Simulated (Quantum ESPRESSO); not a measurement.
# ScF3 (Pm-3m): a volume series of phonon spectra, part 4 of 8

Aim: how the vibrations of ScF3 shift with volume, and the expansion that follows.

What experiment has found for this phase:
- volume expansion coefficient -24 1e-6/K near room temperature (given in “Descriptors for thermal expansion in solids”, 2017, arXiv:1701.03966)

Quantum ESPRESSO 7.5; DFT LDA, scalar-relativistic, plane waves, GBRV ultrasoft pseudopotentials.

So far. Step 3 (Relaxation): After the last step pw.x solved the final cell once more on a basis chosen for it, which moves the energy without moving the atoms. Step 4 (Self-consistent run): On a basis chosen for the relaxed cell the pressure is -0.014 GPa, small enough for phonons.

## 5. Zone-centre response

In a polar crystal the Born charges and ε∞ give the long-range dipole term that a finite supercell misses.

Input file ph.in:

```
phonons
&inputph
   prefix = 'x'
   outdir = './tmp'
   fildyn = 'x.dyn'
   tr2_ph = 1.0d-18
   epsil = .true.
/
0.000000000 0.000000000 0.000000000
```

Input file scf.in:

```
&control
   calculation = 'scf'
   prefix = 'x'
   outdir = './tmp'
   pseudo_dir = './pseudo'
   tprnfor = .true.
   tstress = .true.
/
&system
   ibrav = 0
   nat = 4
   ntyp = 2
   ecutwfc = 45.0
   ecutrho = 270.0
   occupations = 'fixed'
   nbnd = 18
/
&electrons
   conv_thr = 1.0d-12
   mixing_beta = 0.7
   electron_maxstep = 100
/
ATOMIC_SPECIES
 Sc     44.9559  Sc.upf
 F      18.9984  F.upf
CELL_PARAMETERS angstrom
     3.972860686    0.000000000    0.000000000
     0.000000000    3.972860686    0.000000000
     0.000000000    0.000000000    3.972860686
ATOMIC_POSITIONS crystal
 Sc     0.000000000   0.000000000   0.000000000
 F      0.500000000   0.000000000   0.000000000
 F      0.000000000   0.500000000   0.000000000
 F      0.000000000   0.000000000   0.500000000
K_POINTS automatic
 6 6 6 0 0 0
```

Started as:

```console
$ OMP_NUM_THREADS=1 mpirun -n 8 ph.x -nk 8 -in ph.in > ph.out
```

What it wrote:

```text
[banner, memory and clock lines left out]
Program PHONON v.7.5

     ./tmp/x.save/

     IMPORTANT: XC functional enforced from input :
     Exchange-correlation= PZ
                           (   1   1   0   0   0   0   0)
     Any further DFT definition will be discarded
     Please, verify this is what you really want

     G-vector sticks info

     Reading collected, re-writing distributed wavefunctions in ./tmp/

     Number and degeneracy of irreps per q-point
       N         xq(1)         xq(2)         xq(3)   N irreps
       1   0.000000000   0.000000000   0.000000000       4
        3   3   3   3

     Calculation of q =    0.0000000   0.0000000   0.0000000

     phonons

     bravais-lattice index     =            0
     lattice parameter (alat)  =       7.5076  a.u.
     unit-cell volume          =     423.1619 (a.u.)^3
     number of atoms/cell      =            4
     number of atomic types    =            2
     kinetic-energy cut-off    =      45.0000  Ry
     charge density cut-off    =     270.0000  Ry
     convergence threshold     =      1.0E-18
     beta                      =       0.7000
     number of iterations used =            4
     Exchange-correlation= PZ
                           (   1   1   0   0   0   0   0)

     celldm(1)=    7.50762  celldm(2)=    0.00000  celldm(3)=    0.00000
     celldm(4)=    0.00000  celldm(5)=    0.00000  celldm(6)=    0.00000

     crystal axes: (cart. coord. in units of alat)
               a(1) = (  1.0000  0.0000  0.0000 )
               a(2) = (  0.0000  1.0000  0.0000 )
               a(3) = (  0.0000  0.0000  1.0000 )

     reciprocal axes: (cart. coord. in units 2 pi/alat)
               b(1) = (  1.0000  0.0000  0.0000 )
               b(2) = (  0.0000  1.0000  0.0000 )
               b(3) = (  0.0000  0.0000  1.0000 )

     Atoms inside the unit cell:

     Cartesian axes

     site n.  atom      mass           positions (alat units)
        1  Sc     44.9559   tau(    1) = (    0.00000    0.00000    0.00000  )
        2  F      18.9984   tau(    2) = (    0.50000    0.00000    0.00000  )
        3  F      18.9984   tau(    3) = (    0.00000    0.50000    0.00000  )
        4  F      18.9984   tau(    4) = (    0.00000    0.00000    0.50000  )

     Computing dynamical matrix for
                    q = (   0.0000000   0.0000000   0.0000000 )

     49 Sym.Ops. (with q -> -q+G )

     G cutoff =  385.4858  (  31559 G-vectors)     FFT grid: ( 40, 40, 40)
     G cutoff =  256.9906  (  17077 G-vectors)  smooth grid: ( 36, 36, 36)
     number of k points=    20
                       cart. coord. in units 2pi/alat
        k(    1) = (   0.0000000   0.0000000   0.0000000), wk =   0.0092593
        k(    2) = (   0.0000000   0.0000000   0.1666667), wk =   0.0555556
        k(    3) = (   0.0000000   0.0000000   0.3333333), wk =   0.0555556
        k(    4) = (   0.0000000   0.0000000  -0.5000000), wk =   0.0277778
        k(    5) = (   0.0000000   0.1666667   0.1666667), wk =   0.1111111
        k(    6) = (   0.0000000   0.1666667   0.3333333), wk =   0.2222222
        k(    7) = (   0.0000000   0.1666667  -0.5000000), wk =   0.1111111
        k(    8) = (   0.0000000   0.3333333   0.3333333), wk =   0.1111111
        k(    9) = (   0.0000000   0.3333333  -0.5000000), wk =   0.1111111
        k(   10) = (   0.0000000  -0.5000000  -0.5000000), wk =   0.0277778
        k(   11) = (   0.1666667   0.1666667   0.1666667), wk =   0.0740741
        k(   12) = (   0.1666667   0.1666667   0.3333333), wk =   0.2222222
        k(   13) = (   0.1666667   0.1666667  -0.5000000), wk =   0.1111111
        k(   14) = (   0.1666667   0.3333333   0.3333333), wk =   0.2222222
        k(   15) = (   0.1666667   0.3333333  -0.5000000), wk =   0.2222222
        k(   16) = (   0.1666667  -0.5000000  -0.5000000), wk =   0.0555556
        k(   17) = (   0.3333333   0.3333333   0.3333333), wk =   0.0740741
        k(   18) = (   0.3333333   0.3333333  -0.5000000), wk =   0.1111111
        k(   19) = (   0.3333333  -0.5000000  -0.5000000), wk =   0.0555556
        k(   20) = (  -0.5000000  -0.5000000  -0.5000000), wk =   0.0092593

     PseudoPot. # 1 for Sc read from file:
     ./pseudo/Sc.upf
     Pseudo is Ultrasoft + core correction, Zval = 11.0
     Using radial grid of  849 points,  6 beta functions with:
                l(1) =   0
                l(2) =   0
                l(3) =   1
                l(4) =   1
                l(5) =   2
                l(6) =   2
     Q(r) pseudized with  6 coefficients,  rinner =    1.200   1.200   1.200
                                                       1.200   1.200

     PseudoPot. # 2 for F  read from file:
     ./pseudo/F.upf
     Pseudo is Ultrasoft, Zval =  7.0
     Using radial grid of  799 points,  4 beta functions with:
                l(1) =   0
                l(2) =   0
                l(3) =   1
                l(4) =   1
     Q(r) pseudized with  8 coefficients,  rinner =    0.950   0.950   0.950

     Mode symmetry, O_h (m-3m)  point group:

     Electric field:
     Dielectric constant
     Born effective charges as d Force / d E

     Atomic displacements:
     There are    4 irreducible representations

     Representation     1      3 modes -  To be done

     Representation     2      3 modes -  To be done

     Representation     3      3 modes -  To be done

     Representation     4      3 modes -  To be done

     Alpha used in Ewald sum =   2.5000

     Electric Fields Calculation

      thresh= 1.000E-02 alpha_mix =  0.700 |ddv_scf|^2 =  2.188E-08

      thresh= 1.479E-05 alpha_mix =  0.700 |ddv_scf|^2 =  2.814E-09

      thresh= 5.304E-06 alpha_mix =  0.700 |ddv_scf|^2 =  5.020E-11

      thresh= 7.085E-07 alpha_mix =  0.700 |ddv_scf|^2 =  1.604E-12

      thresh= 1.266E-07 alpha_mix =  0.700 |ddv_scf|^2 =  7.436E-15

      thresh= 8.623E-09 alpha_mix =  0.700 |ddv_scf|^2 =  2.478E-17

      thresh= 4.978E-10 alpha_mix =  0.700 |ddv_scf|^2 =  5.684E-19

     End of electric fields calculation

          Dielectric constant in cartesian axis

          (       2.271670915       0.000000000       0.000000000 )
          (       0.000000000       2.271670915       0.000000000 )
          (       0.000000000       0.000000000       2.271670915 )

          Effective charges (d Force / dE) in cartesian axis without acoustic sum rule applied (asr)

           atom    1  Sc    Mean Z*:        3.97364
      Ex  (        3.97364        0.00000        0.00000 )
      Ey  (        0.00000        3.97364        0.00000 )
      Ez  (        0.00000        0.00000        3.97364 )
           atom    2  F     Mean Z*:       -1.32398
      Ex  (       -2.68805        0.00000        0.00000 )
      Ey  (        0.00000       -0.64195        0.00000 )
      Ez  (        0.00000        0.00000       -0.64195 )
           atom    3  F     Mean Z*:       -1.32398
      Ex  (       -0.64195        0.00000        0.00000 )
      Ey  (        0.00000       -2.68805        0.00000 )
      Ez  (        0.00000        0.00000       -0.64195 )
           atom    4  F     Mean Z*:       -1.32398
      Ex  (       -0.64195        0.00000        0.00000 )
      Ey  (        0.00000       -0.64195        0.00000 )
      Ez  (        0.00000        0.00000       -2.68805 )

          Effective charges Sum: Mean:        0.00170
              0.00170        0.00000        0.00000
              0.00000        0.00170        0.00000
              0.00000        0.00000        0.00170

          Effective charges (d Force / dE) in cartesian axis with asr applied:
           atom    1  Sc    Mean Z*:        3.97322
      E*x (        3.97322        0.00000        0.00000 )
      E*y (        0.00000        3.97322        0.00000 )
      E*z (        0.00000        0.00000        3.97322 )
           atom    2  F     Mean Z*:       -1.32441
      E*x (       -2.68847        0.00000        0.00000 )
      E*y (        0.00000       -0.64237        0.00000 )
      E*z (        0.00000        0.00000       -0.64237 )
           atom    3  F     Mean Z*:       -1.32441
      E*x (       -0.64237        0.00000        0.00000 )
      E*y (        0.00000       -2.68847        0.00000 )
      E*z (        0.00000        0.00000       -0.64237 )
           atom    4  F     Mean Z*:       -1.32441
      E*x (       -0.64237        0.00000        0.00000 )
      E*y (        0.00000       -0.64237        0.00000 )
      E*z (        0.00000        0.00000       -2.68847 )

     Representation #   1 modes #   1   2   3

     Self-consistent Calculation

      thresh= 1.000E-02 alpha_mix =  0.700 |ddv_scf|^2 =  1.136E-06

      thresh= 1.066E-04 alpha_mix =  0.700 |ddv_scf|^2 =  4.004E-08

      thresh= 2.001E-05 alpha_mix =  0.700 |ddv_scf|^2 =  1.463E-09

      thresh= 3.826E-06 alpha_mix =  0.700 |ddv_scf|^2 =  8.420E-12

      thresh= 2.902E-07 alpha_mix =  0.700 |ddv_scf|^2 =  3.120E-14

      thresh= 1.766E-08 alpha_mix =  0.700 |ddv_scf|^2 =  6.219E-16

      thresh= 2.494E-09 alpha_mix =  0.700 |ddv_scf|^2 =  3.031E-18

      thresh= 1.741E-10 alpha_mix =  0.700 |ddv_scf|^2 =  2.402E-20

     End of self-consistent calculation

     Convergence has been achieved

     Representation #   2 modes #   4   5   6

     Self-consistent Calculation

      thresh= 1.000E-02 alpha_mix =  0.700 |ddv_scf|^2 =  7.736E-07

[...]
End of self-consistent calculation

     Convergence has been achieved

     Representation #   3 modes #   7   8   9

     Self-consistent Calculation

[...]
thresh= 8.132E-10 alpha_mix =  0.700 |ddv_scf|^2 =  1.311E-18

      thresh= 1.145E-10 alpha_mix =  0.700 |ddv_scf|^2 =  3.255E-20

     End of self-consistent calculation

     Convergence has been achieved

     Representation #   4 modes #  10  11  12

     Self-consistent Calculation

      thresh= 1.000E-02 alpha_mix =  0.700 |ddv_scf|^2 =  4.728E-07

      thresh= 6.876E-05 alpha_mix =  0.700 |ddv_scf|^2 =  4.374E-10

      thresh= 2.092E-06 alpha_mix =  0.700 |ddv_scf|^2 =  1.979E-12

      thresh= 1.407E-07 alpha_mix =  0.700 |ddv_scf|^2 =  5.419E-15

      thresh= 7.362E-09 alpha_mix =  0.700 |ddv_scf|^2 =  2.670E-17

      thresh= 5.167E-10 alpha_mix =  0.700 |ddv_scf|^2 =  4.875E-19

     End of self-consistent calculation

     Convergence has been achieved

     Number of q in the star =    1
     List of q in the star:
          1   0.000000000   0.000000000   0.000000000

          Dielectric constant in cartesian axis

          (       2.271670915       0.000000000       0.000000000 )
          (       0.000000000       2.271670915       0.000000000 )
          (       0.000000000       0.000000000       2.271670915 )

          Effective charges (d Force / dE) in cartesian axis without acoustic sum rule applied (asr)

           atom    1  Sc    Mean Z*:        3.97364
      Ex  (        3.97364        0.00000        0.00000 )
      Ey  (        0.00000        3.97364        0.00000 )
      Ez  (        0.00000        0.00000        3.97364 )
           atom    2  F     Mean Z*:       -1.32398
      Ex  (       -2.68805        0.00000        0.00000 )
      Ey  (        0.00000       -0.64195        0.00000 )
      Ez  (        0.00000        0.00000       -0.64195 )
           atom    3  F     Mean Z*:       -1.32398
      Ex  (       -0.64195        0.00000        0.00000 )
      Ey  (        0.00000       -2.68805        0.00000 )
      Ez  (        0.00000        0.00000       -0.64195 )
           atom    4  F     Mean Z*:       -1.32398
      Ex  (       -0.64195        0.00000        0.00000 )
      Ey  (        0.00000       -0.64195        0.00000 )
      Ez  (        0.00000        0.00000       -2.68805 )

          Effective charges Sum: Mean:        0.00170
              0.00170        0.00000        0.00000
              0.00000        0.00170        0.00000
              0.00000        0.00000        0.00170

          Effective charges (d Force / dE) in cartesian axis with asr applied:
           atom    1  Sc    Mean Z*:        3.97322
      E*x (        3.97322        0.00000        0.00000 )
      E*y (        0.00000        3.97322        0.00000 )
      E*z (        0.00000        0.00000        3.97322 )
           atom    2  F     Mean Z*:       -1.32441
      E*x (       -2.68847        0.00000        0.00000 )
      E*y (        0.00000       -0.64237        0.00000 )
      E*z (        0.00000        0.00000       -0.64237 )
           atom    3  F     Mean Z*:       -1.32441
      E*x (       -0.64237        0.00000        0.00000 )
      E*y (        0.00000       -2.68847        0.00000 )
      E*z (        0.00000        0.00000       -0.64237 )
           atom    4  F     Mean Z*:       -1.32441
      E*x (       -0.64237        0.00000        0.00000 )
      E*y (        0.00000       -0.64237        0.00000 )
      E*z (        0.00000        0.00000       -2.68847 )

     Diagonalizing the dynamical matrix

     q = (    0.000000000   0.000000000   0.000000000 )

 **************************************************************************
     freq (    1) =      -0.285391 [THz] =      -9.519622 [cm-1]
     freq (    2) =      -0.285391 [THz] =      -9.519622 [cm-1]
     freq (    3) =      -0.285391 [THz] =      -9.519622 [cm-1]
     freq (    4) =       3.726238 [THz] =     124.293920 [cm-1]
     freq (    5) =       3.726238 [THz] =     124.293920 [cm-1]
     freq (    6) =       3.726238 [THz] =     124.293920 [cm-1]
     freq (    7) =       5.656606 [THz] =     188.684066 [cm-1]
     freq (    8) =       5.656606 [THz] =     188.684066 [cm-1]
     freq (    9) =       5.656606 [THz] =     188.684066 [cm-1]
     freq (   10) =      14.736398 [THz] =     491.553312 [cm-1]
     freq (   11) =      14.736398 [THz] =     491.553312 [cm-1]
     freq (   12) =      14.736398 [THz] =     491.553312 [cm-1]
 **************************************************************************

     Mode symmetry, O_h (m-3m)  point group:

     freq (   1-   3) =         -9.5  [cm-1]   --> T_1u G_15  G_4- I
     freq (   4-   6) =        124.3  [cm-1]   --> T_2u G_25  G_5-
     freq (   7-   9) =        188.7  [cm-1]   --> T_1u G_15  G_4- I
     freq (  10-  12) =        491.6  [cm-1]   --> T_1u G_15  G_4- I
```

Wall time 2 min (8 MPI ranks of Arm Neoverse V1, shared host); 16 min of CPU time.

ε∞:

```
2.27 0.00 0.00
0.00 2.27 0.00
0.00 0.00 2.27
```

Born charge (rows field, columns displacement), before the sum rule (e), principal values of the symmetric part by kind of site:

```
atom  atoms with these values    low  middle   high   mean
 Sc1                        1   3.97    3.97   3.97   3.97
  F2                        3  -2.69   -0.64  -0.64  -1.32
```

In full for F2:

```
-2.69  0.00  0.00
 0.00 -0.64  0.00
 0.00  0.00 -0.64
```

The Born charges sum to zero within 0.0017 e; the rest is removed before use. Acoustic frequencies in this log differ from zero by the error of the sum rule, which ph.x does not impose.

(Part 4 of 8 ends here.)

[Logs are printed without paths, hosts, clocks, repeated set-up lines and the standing remarks that a program may print on its own settings, such as how far it seeks lower states.]

[Hosts, paths, dates, database ids (printed as entryN), source tags and the programs' standing remarks are cut or masked in the printed files.]

[A step with changed settings may run another functional than the one named; its input shows which.]

[Pressures of single members of a volume series are the stress at the run's cutoff; with an incomplete basis they can lie off −dE/dV of the same runs, and they are not shown converged.]
